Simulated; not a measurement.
## Polarisability and absorbance of two-dimensional BiP (model structure)

Wanted: the polarisability per area and the absorbance of a BiP (model structure) sheet. The structure is a model built here, which may or may not match a known phase.

Method: DFT, PBE, plane-wave PAW, default files, scalar-relativistic, independent-particle optical response without local fields.

## Step 1: The structure

The cell holds 4 atoms: 2 Bi and 2 P. Its edges and angles: a = 5.189 Å, b = 3.919 Å, c = 29.123 Å, α = 90.0°, β = 90.0°, γ = 90.0°. All As replaced by Bi in a single layer of AsP. Vacuum lies along c. The height across the vacuum is the one that the program set for its solve, not the one typed.

## Step 2: Relaxation

The structure was built or cut out here, so it is relaxed before any spectrum is computed.

This step: DFT, PBE, plane-wave PAW, default files, scalar-relativistic, relaxation.

The input, input.yaml:

```yaml
crystal:
  lattice:
    - [5.18853822, 0.0, 0.0]
    - [0.0, 3.91906628, 0.0]
    - [0.0, 0.0, 18.38614449]
  atoms:
    - { symbol: Bi, position: [0.65624906, 0.5, 0.57238365] }
    - { symbol: Bi, position: [0.47109354, 0.5, 0.42761635] }
    - { symbol: P, position: [0.0, 0.0, 0.56487584] }
    - { symbol: P, position: [0.12734261, 0.0, 0.43512416] }
  periodic: [true, true, false]
kpoints:
  mp_grid: { grid: [5, 7, 1] }
scf:
  occupations: { method: fermi_dirac, width: 0.05 }
hamiltonian:
  xc: pbe
  pseudopotentials: { kind: paw }
output:
  forces: true
  stress: true
relax:
  f_tol: 0.02
  max_steps: 50
  cell: {}
```

The run is started by

```
dft run input.yaml --threads 4 --pin off --max-ram 8192MiB --backend cpu --events-out ev --progress --plain --runs-dir out
```

Numbers of over 12 decimals in the logs are rounded to 6 here.

The log of the run:

```text
Warning: crystal.periodic: the lattice vector that does not repeat stood 0.000° off the slab's normal, 18.386 Å along it as the deck builds it. The run solves the slab on a vector along the normal, 29.123 Å long, with every atom where it was (on the deck's vector they left 15.72 Å outside them, and the widest stretch free of ions among them is 2.39 Å). A fractional position that the run reports is one of the run's ce [...]
crystal.periodic: the lattice vector that does not repeat stood 0.000° off the slab's normal, 18.386 Å along it as the deck builds it. The run solves the slab on a vector along the normal, 29.123 Å long, with every atom where it was (on the deck's vector they left 15.72 Å outside them, and the widest stretch free of ions among them is 2.39 Å). A fractional position that the run reports is one of the run's cell, which [...]
Engine: dft, x86_64-unknown-linux-gnu
Pseudopotentials: kind: paw
Pseudopotential: Bi, paw, valence charge 15, recommended cutoff 420 eV (normal), Bi.paw
Pseudopotential: P, paw, valence charge 5, recommended cutoff 420 eV (normal), P.paw
Functional definition: PBE
  parameter kappa = 0.804
  parameter beta = 0.066725
  exchange = pbe_x(kappa = kappa, mu = beta*pi^2/3)
  correlation = pbe_c(beta = beta)
Crystal: 4 atoms, lattice volume = 592.202 Å³
Basis set: ecut = 420 eV, 11593 PW (Γ), exchange–correlation on 72×54×400 points (8 copies of the dense FFT grid, shifted against one another)
Bands: 24, of which v1, the nominal top of the filled ones, is band 20 counted from 1 (19 counted from 0)
Symmetry: 4 space group operations
Space group: P2/m (ITA 10), of the structure as read, at distance tolerance 8.4e-5 Å
k-points: 12 of 35
Non-local potential: Bi, projectors of the file, l = 0: 2, l = 1: 2, l = 2: 2, l = 3: 2
Non-local potential: P, projectors of the file, l = 0: 2, l = 1: 2, l = 2: 2
PAW form: soft (Blöchl's): semilocal exchange-correlation on the pseudo side does not see the compensation charge
PAW one-centre angular grid: Bi, 590 points (default); XC on 64 Gauss nodes
PAW one-centre angular grid: P, 110 points (default); XC on 64 Gauss nodes
Initial density: superposition of atomic densities (neutral atoms: chi_scale 0, normalization atom), corrected by the library's trained network
Initial wavefunctions: pseudopotential atomic-orbital guess
Functional: x = pbe(κ = 0.804, μ = 0.219515), c = pbe(β = 0.066725)
SCF iter   1: F=—  HF=-26303.376742 eV  |F-HF|=—  |Δ(HF+E_count)|=         —  Δρ=9.34e-4  dr2=8.37e-3  ethr=1.77e-3  ⟨swp⟩=12.2  Hψ=2088  notcnv=0
preconditioner: auto → Resta (q_TF=auto, 1.741 Å⁻¹)  ε∞=1.8  [insulator: Δε(μ)=0.821 eV  Ē_g=7.603 eV  σ=0.050 eV  W_gap=1.00  n_scr=52 (ndim 8)  ℏωp=6.8 eV  f_vac=0.756  D(μ)=0.00/eV (n_scr^D=0)  ε∞_Penn≈1.8  vacuum switching on, ρ_ref=4.2e-3 e/Å³]
SCF iter   2: F=—  HF=-26303.376808 eV  |F-HF|=—  |Δ(HF+E_count)|=   6.57e-5  Δρ=3.97e-4  dr2=1.13e-3  ethr=2.09e-5  ⟨swp⟩=3.4  Hψ=812  notcnv=0
SCF iter   3: F=—  HF=-26303.376992 eV  |F-HF|=—  |Δ(HF+E_count)|=   1.85e-4  Δρ=2.04e-4  dr2=2.36e-4  ethr=2.84e-6  ⟨swp⟩=3.5  Hψ=605  notcnv=0
SCF iter   4: F=—  HF=-26303.377143 eV  |F-HF|=—  |Δ(HF+E_count)|=   1.51e-4  Δρ=6.93e-5  dr2=3.07e-5  ethr=5.90e-7  ⟨swp⟩=2.2  Hψ=385  notcnv=0
SCF iter   5: F=—  HF=-26303.377031 eV  |F-HF|=—  |Δ(HF+E_count)|=   1.12e-4  Δρ=1.61e-5  dr2=1.43e-6  ethr=7.67e-8  ⟨swp⟩=3.8  Hψ=646  notcnv=0
SCF iter   6: F=-26303.377032 eV  HF=-26303.377032 eV  |F-HF|=1.04e-7  |Δ(HF+E_count)|=   1.31e-6  Δρ=3.44e-6  dr2=6.85e-8  ethr=2.50e-10  ⟨swp⟩=5.8  Hψ=1865  notcnv=0
SCF 1 converged in 6 iterations: F = -26303.377032 eV  dr2 = 6.85e-8
  greatest PAW one-centre occupation: 0.987 electrons in one spin orbital (limit 2), on the Bi atom at site 1 (counted from 0), in its partial waves of l = 2
relax step   1: F+E_penalty+E_count = -26303.37703249 eV  Δ(F+E_penalty+E_count) = +0.000e0 eV  max|allowed force component| = 1.712e0 eV/Å  Δτ_max = 0.0000 Å  P = +0.480 N/m  Ω = 592.202 Å³  fix = [c, alpha, beta]  reactions: c +0.000 N/m; beta +0.000 N/m/rad  (6 SCF iters, dr2 threshold 1.00e-7 eV, accepted)
Crystal: 4 atoms, lattice volume = 592.476 Å³
Basis set: ecut = 420 eV, 11617 PW (Γ), exchange–correlation on 72×54×400 points (8 copies of the dense FFT grid, shifted against one another)
Initial density: handed on by an earlier stage of this run
Initial wavefunctions: those handed on with the density
iter 1 solved again at ethr=3.73e-4 eV; its pass at ethr=3.10e-3 eV (dr2=1.49e-1 eV) is discarded
SCF iter   1: F=—  HF=-26303.703736 eV  |F-HF|=—  |Δ(HF+E_count)|=         —  Δρ=3.61e-3  dr2=1.49e-1  ethr=3.73e-4  ⟨swp⟩=2.1  Hψ=2511  notcnv=0
preconditioner: auto → Resta (q_TF=auto, 1.741 Å⁻¹)  ε∞=1.8  [insulator: Δε(μ)=0.661 eV  Ē_g=7.420 eV  σ=0.050 eV  W_gap=1.00  n_scr=52 (ndim 8)  ℏωp=6.8 eV  f_vac=0.746  D(μ)=0.00/eV (n_scr^D=0)  ε∞_Penn≈1.8  vacuum switching on, ρ_ref=4.0e-3 e/Å³]
SCF iter   2: F=—  HF=-26303.677930 eV  |F-HF|=—  |Δ(HF+E_count)|=   2.58e-2  Δρ=1.94e-3  dr2=2.80e-2  ethr=3.73e-4  ⟨swp⟩=4.4  Hψ=664  notcnv=0
SCF iter   3: F=—  HF=-26303.674355 eV  |F-HF|=—  |Δ(HF+E_count)|=   3.57e-3  Δρ=1.06e-3  dr2=4.21e-3  ethr=7.00e-5  ⟨swp⟩=2.6  Hψ=449  notcnv=0
SCF iter   4: F=—  HF=-26303.674913 eV  |F-HF|=—  |Δ(HF+E_count)|=   5.59e-4  Δρ=2.27e-4  dr2=3.04e-4  ethr=1.05e-5  ⟨swp⟩=3.2  Hψ=488  notcnv=0
SCF iter   5: F=—  HF=-26303.674815 eV  |F-HF|=—  |Δ(HF+E_count)|=   9.86e-5  Δρ=4.20e-5  dr2=1.21e-5  ethr=7.60e-7  ⟨swp⟩=3.0  Hψ=600  notcnv=0
SCF iter   6: F=—  HF=-26303.674821 eV  |F-HF|=—  |Δ(HF+E_count)|=   6.09e-6  Δρ=1.20e-5  dr2=1.62e-6  ethr=3.02e-8  ⟨swp⟩=3.3  Hψ=643  notcnv=0
SCF iter   7: F=-26303.674821 eV  HF=-26303.674821 eV  |F-HF|=7.40e-9  |Δ(HF+E_count)|=   2.94e-7  Δρ=3.06e-6  dr2=8.06e-8  ethr=1.00e-9  ⟨swp⟩=7.2  Hψ=1509  notcnv=0
SCF 2 converged in 7 iterations: F = -26303.674821 eV  dr2 = 8.06e-8
  greatest PAW one-centre occupation: 0.988 electrons in one spin orbital (limit 2), on the Bi atom at site 1 (counted from 0), in its partial waves of l = 2
relax step   2: F+E_penalty+E_count = -26303.67482105 eV  Δ(F+E_penalty+E_count) = -2.978e-1 eV  max|allowed force component| = 7.648e-1 eV/Å  Δτ_max = 0.1950 Å  P = -1.201 N/m  Ω = 592.476 Å³  energy of the carried Pulay correction = -8.720e-6 eV  fix = [c, alpha, beta]  reactions: c -0.000 N/m; beta -0.000 N/m/rad  (7 SCF iters, dr2 threshold 4.00e-7 eV, accepted)
Crystal: 4 atoms, lattice volume = 586.329 Å³
Basis set: ecut = 420 eV, 11521 PW (Γ), exchange–correlation on 72×54×400 points (8 copies of the dense FFT grid, shifted against one another)
[...]
SCF 3 converged in 7 iterations: F = -26303.633610 eV  dr2 = 4.59e-8
relax step   3: F+E_penalty+E_count = -26303.63361018 eV  Δ(F+E_penalty+E_count) = +4.121e-2 eV  max|allowed force component| = 2.591e0 eV/Å  Δτ_max = 0.1985 Å  P = -0.454 N/m  Ω = 586.329 Å³  energy of the carried Pulay correction = +1.882e-4 eV  fix = [c, alpha, beta]  (7 SCF iters, dr2 threshold 4.00e-7 eV, rejected (line search))
[... from here on, the SCF cycles and remarks between the steps are left out ...]
relax step   4: F+E_penalty+E_count = -26303.82983939 eV  Δ(F+E_penalty+E_count) = -1.550e-1 eV  max|allowed force component| = 4.784e-1 eV/Å  Δτ_max = 0.0967 Å  P = -0.554 N/m  Ω = 585.174 Å³  energy of the carried Pulay correction = +2.254e-4 eV  fix = [c, alpha, beta]  reactions: c -0.000 N/m; beta -0.000 N/m/rad  (10 SCF iters, accepted)
relax step   5: F+E_penalty+E_count = -26303.87731085 eV  Δ(F+E_penalty+E_count) = -4.747e-2 eV  max|allowed force component| = 1.139e-1 eV/Å  Δτ_max = 0.0284 Å  P = -0.358 N/m  Ω = 572.989 Å³  energy of the carried Pulay correction = +6.227e-4 eV  fix = [c, alpha, beta]  reactions: c -0.000 N/m; beta -0.000 N/m/rad  (6 SCF iters, dr2 threshold 4.00e-7 eV, accepted)
relax step   6: F+E_penalty+E_count = -26303.91223489 eV  Δ(F+E_penalty+E_count) = -3.492e-2 eV  max|allowed force component| = 2.756e-1 eV/Å  Δτ_max = 0.0408 Å  P = -0.089 N/m  Ω = 554.077 Å³  energy of the carried Pulay correction = +1.256e-3 eV  fix = [c, alpha, beta]  reactions: c -0.000 N/m; beta -0.000 N/m/rad  (6 SCF iters, dr2 threshold 4.00e-7 eV, accepted)
relax step   7: F+E_penalty+E_count = -26303.94044414 eV  Δ(F+E_penalty+E_count) = -2.821e-2 eV  max|allowed force component| = 5.118e-2 eV/Å  Δτ_max = 0.0402 Å  P = -0.229 N/m  Ω = 541.683 Å³  energy of the carried Pulay correction = +1.683e-3 eV  fix = [c, alpha, beta]  reactions: c -0.000 N/m; beta -0.000 N/m/rad  (6 SCF iters, dr2 threshold 4.00e-7 eV, accepted)
relax step   8: F+E_penalty+E_count = -26303.94871422 eV  Δ(F+E_penalty+E_count) = -8.270e-3 eV  max|allowed force component| = 5.615e-2 eV/Å  Δτ_max = 0.0671 Å  P = +0.242 N/m  Ω = 518.113 Å³  energy of the carried Pulay correction = +2.520e-3 eV  fix = [c, alpha, beta]  reactions: c +0.000 N/m; beta +0.000 N/m/rad  (6 SCF iters, dr2 threshold 1.64e-7 eV, accepted)
relax step   9: F+E_penalty+E_count = -26303.95114027 eV  Δ(F+E_penalty+E_count) = -2.426e-3 eV  max|allowed force component| = 6.670e-2 eV/Å  Δτ_max = 0.0102 Å  P = -0.104 N/m  Ω = 522.234 Å³  energy of the carried Pulay correction = +2.371e-3 eV  fix = [c, alpha, beta]  reactions: c -0.000 N/m; beta -0.000 N/m/rad  (5 SCF iters, dr2 threshold 2.77e-7 eV, accepted)
relax step  10: F+E_penalty+E_count = -26303.94363023 eV  Δ(F+E_penalty+E_count) = +7.510e-3 eV  max|allowed force component| = 1.687e-1 eV/Å  Δτ_max = 0.0554 Å  P = +0.238 N/m  Ω = 531.460 Å³  energy of the carried Pulay correction = +2.042e-3 eV  fix = [c, alpha, beta]  (6 SCF iters, dr2 threshold 2.78e-7 eV, rejected (line search))
relax step  11: F+E_penalty+E_count = -26303.95188926 eV  Δ(F+E_penalty+E_count) = -7.490e-4 eV  max|allowed force component| = 3.259e-3 eV/Å  Δτ_max = 0.0098 Å  P = +0.011 N/m  Ω = 523.379 Å³  energy of the carried Pulay correction = +2.330e-3 eV  fix = [c, alpha, beta]  reactions: c +0.000 N/m; beta +0.000 N/m/rad  (9 SCF iters, accepted)
Basis set: ecut = 420 eV, 10223 PW (Γ), exchange–correlation on 60×54×400 points (8 copies of the dense FFT grid, shifted against one another)
Initial wavefunctions: pseudopotential atomic-orbital guess (no wavefunctions were taken with the density)
iter 1 solved again at ethr=1.61e-7 eV; its pass at ethr=3.10e-3 eV (dr2=6.45e-5 eV) is discarded
SCF iter   1: F=—  HF=-26303.949623 eV  |F-HF|=—  |Δ(HF+E_count)|=         —  Δρ=7.23e-5  dr2=2.85e-6  ethr=1.61e-7  ⟨swp⟩=6.7  Hψ=3480  notcnv=0
preconditioner: auto → LDOS  [metal: Δε(μ)=0.105 eV  Ē_g=7.696 eV  σ=0.050 eV  W_gap=0.47  n_scr=52 (ndim 8)  ℏωp=7.3 eV  f_vac=0.747  D(μ)=0.65/eV (n_scr^D=4)  β→1.0]
SCF iter   2: F=—  HF=-26303.950560 eV  |F-HF|=—  |Δ(HF+E_count)|=   9.37e-4  Δρ=1.03e-5  dr2=3.62e-7  ethr=7.13e-9  ⟨swp⟩=3.3  Hψ=651  notcnv=0
SCF iter   3: F=—  HF=-26303.950558 eV  |F-HF|=—  |Δ(HF+E_count)|=   2.13e-6  Δρ=3.44e-6  dr2=7.72e-8  ethr=9.05e-10  ⟨swp⟩=3.0  Hψ=648  notcnv=0
SCF iter   4: F=—  HF=-26303.950559 eV  |F-HF|=—  |Δ(HF+E_count)|=   1.73e-6  Δρ=8.34e-7  dr2=6.46e-9  ethr=1.93e-10  ⟨swp⟩=2.8  Hψ=628  notcnv=0
SCF iter   5: F=—  HF=-26303.950559 eV  |F-HF|=—  |Δ(HF+E_count)|=   1.60e-7  Δρ=1.84e-7  dr2=1.76e-10  ethr=1.62e-11  ⟨swp⟩=3.5  Hψ=641  notcnv=0
SCF iter   6: F=-26303.950559 eV  HF=-26303.950559 eV  |F-HF|=7.34e-9  |Δ(HF+E_count)|=   5.17e-8  Δρ=5.77e-8  dr2=2.39e-11  ethr=1.00e-12  ⟨swp⟩=11.2  Hψ=2285  notcnv=0
SCF 12 converged in 6 iterations: F = -26303.950559 eV  dr2 = 2.39e-11
relax step  12: F+E_penalty+E_count = -26303.95055947 eV  Δ(F+E_penalty+E_count) = +1.330e-3 eV  max|allowed force component| = 3.264e-3 eV/Å  Δτ_max = 0.0000 Å  P = +0.006 N/m  Ω = 523.379 Å³  fix = [c, alpha, beta]  reactions: c +0.000 N/m; beta +0.000 N/m/rad  stress off target by 8.75e-3 N/m on what of the cell is left free  SCF on the basis re-selected at this cell (its energy is not comparable with the rows above)  (6 SCF iters)
basis re-selected at this cell: Δ(F+E_penalty+E_count) = +1.330e-3 eV, ΔP = -0.005 N/m vs the last step (what re-selecting the basis moved, of the pressure what is left beyond the Pulay correction that the steps carried, after the strain that the cell walked since its last selection, with what the two solves' SCF thresholds leave and, on support functions, any second-order correction that the steps lacked; it is no measure of the basis error at this ecutwfc). The dense FFT grid was sized anew with the basis: this SCF ran on 30×27×200 points, the steps before it on 36×27×200, so part of this shift can come from that change (see relax.cell in the input reference). [rest of the remark cut]
SCF converged after 6 iterations
Free energy (F): -26303.950559 eV
Harris-Foulkes:  -26303.950559 eV  (|F-HF|=7.34e-9)
Internal energy: -26303.945324 eV  (E = F + TS)
E sigma→0 (E₀):  -26303.947942 eV
Entropy (-TS):   -0.005236 eV (-1.309 meV/atom)
Fermi energy:    -3.638211 eV
--- Per-component energies (eV) ---
  E_band       = -725.069513
  E_kinetic    = 741.734165
  E_local      = -48050.002525  (includes V_loc(G=0)·N_el)
  E_nonlocal   = 1187.949188
  E_hartree    = 23194.988093
  E_xc         = -423.386425
  E_vxc        = -407.031836  (∫ρ·V_xc dr)
  E_paw        = -22465.323262  (= ΣΔE_a)
  E_vpaw       = -587.693299  (= ΣTr[D̂ρ^β])
  E_aug_tail   = -0.000860  (compensation charges beyond the density's cutoff)
  E_ewald      = 19510.096302
  E_smearing   = -0.005236  (= −TS)
  E_closure    = 0.000000  (closes the sum)
  Σ components = -26303.950559   (vs F -26303.950559, Δ=0.00e0)
--- Forces (eV/Å), atoms counted from 1 ---
  atom   1  Bi    -0.00068300     0.00000000    -0.00030282
  atom   2  Bi     0.00068300     0.00000000     0.00030282
  atom   3  P      0.00261660     0.00000000     0.00326413
  atom   4  P     -0.00261660     0.00000000    -0.00326413
  max |Σ_I F_I| component: 4.34e-19 eV/Å
--- 2D stress c σ (N/m, compression-positive) ---
        0.008745      -0.000000      -0.000000
       -0.000000       0.003509       0.000000
       -0.000000       0.000000       0.000000
  P = ½ c Tr σ = 0.0061 N/m
--- Relaxed structure (11 steps of the walk, 9 accepted, 1 SCFs on fresh bases) ---
  F+E_penalty+E_count = -26303.95055947 eV   max|allowed force component| = 3.264e-3 eV/Å   (the final SCF, on the basis selected at the relaxed cell)
  cell:  # Å, volume = 523.3788 Å³
    - [4.479755, 0, 0]
    - [0, 4.011617, 0]
    - [0, 0, 29.123425]
  atoms:
    - { symbol: Bi, position: [0.641896, 0.5, 0.367622] }
    - { symbol: Bi, position: [0.485446, 0.5, 0.263696] }
    - { symbol: P, position: [0.041859, 0, 0.353215] }
    - { symbol: P, position: [0.085484, 0, 0.278103] }
```

Run time: 32 s. Hardware: 4 threads of Intel Xeon Platinum 8488C (Sapphire Rapids), shared host; peak memory 0.95 GiB.

With the open boundary the program solves in a cell lengthened to 29.1 Å along the normal; volumes below are of that cell.

Step by step:

| step | energy less that of the first step (eV) | largest force component (eV/Å) | volume (Å³) |
| --- | --- | --- | --- |
| 1 | 0.0000 | 1.7118 | 592.20 |
| 2 | -0.2978 | 0.7648 | 592.48 |
| 3 | -0.2566 | 2.5908 | 586.33 |
| 4 | -0.4528 | 0.4784 | 585.17 |
| 5 | -0.5003 | 0.1139 | 572.99 |
| 6 | -0.5352 | 0.2756 | 554.08 |
| 7 | -0.5634 | 0.0512 | 541.68 |
| 8 | -0.5717 | 0.0561 | 518.11 |
| 9 | -0.5741 | 0.0667 | 522.23 |
| 10 | -0.5666 | 0.1687 | 531.46 |
| 11 | -0.5749 | 0.0033 | 523.38 |
| 12* | -0.5735 | 0.0033 | 523.38 |

Relaxation steps marked * repeat the geometry before them on a plane-wave basis chosen anew for their cell, so energy and pressure can jump there. Relaxation steps 3, 10 were tried and not accepted.

Forces are held to the 4 operations that the run works with; a distortion that breaks them can't arise in this run.

| cell as run | before | after | change |
| --- | --- | --- | --- |
| a (Å) | 5.189 | 4.480 | -13.7 % |
| b (Å) | 3.919 | 4.012 | +2.4 % |

The atoms that moved most (Å, along periodic axes as changes of fractional coordinates times the final cell, across vacuum about the mean position):

| atom | dx | dy | dz | length |
| --- | --- | --- | --- | --- |
| P3 | 0.188 | 0.000 | -0.099 | 0.212 |
| P4 | -0.188 | 0.000 | 0.099 | 0.212 |
| Bi1 | -0.064 | 0.000 | 0.182 | 0.193 |
| Bi2 | 0.064 | 0.000 | -0.182 | 0.193 |

The relaxed structure:

```cif
data_structure
_symmetry_space_group_name_H-M 'P 1'
_symmetry_Int_Tables_number 1
_cell_length_a 4.4798
_cell_length_b 4.0116
_cell_length_c 29.1234
_cell_angle_alpha 90.000
_cell_angle_beta 90.000
_cell_angle_gamma 90.000
_cell_volume 523.38
loop_
_atom_site_label
_atom_site_type_symbol
_atom_site_fract_x
_atom_site_fract_y
_atom_site_fract_z
_atom_site_occupancy
Bi1 Bi 0.64190 0.50000 0.36762 1
Bi2 Bi 0.48545 0.50000 0.26370 1
P3 P 0.04186 0.00000 0.35322 1
P4 P 0.08548 0.00000 0.27810 1
```

The relaxation ends with a largest force component of 0.0033 eV/Å.

(Continued in part 2 of 2.)

[Logs are printed without paths, hosts, clocks, repeated set-up lines and the standing remarks that a program may print on its own settings, such as how far it seeks lower states.]

[Hosts, paths, dates, database ids (printed as entryN), source tags and the programs' standing remarks are cut or masked in the printed files.]
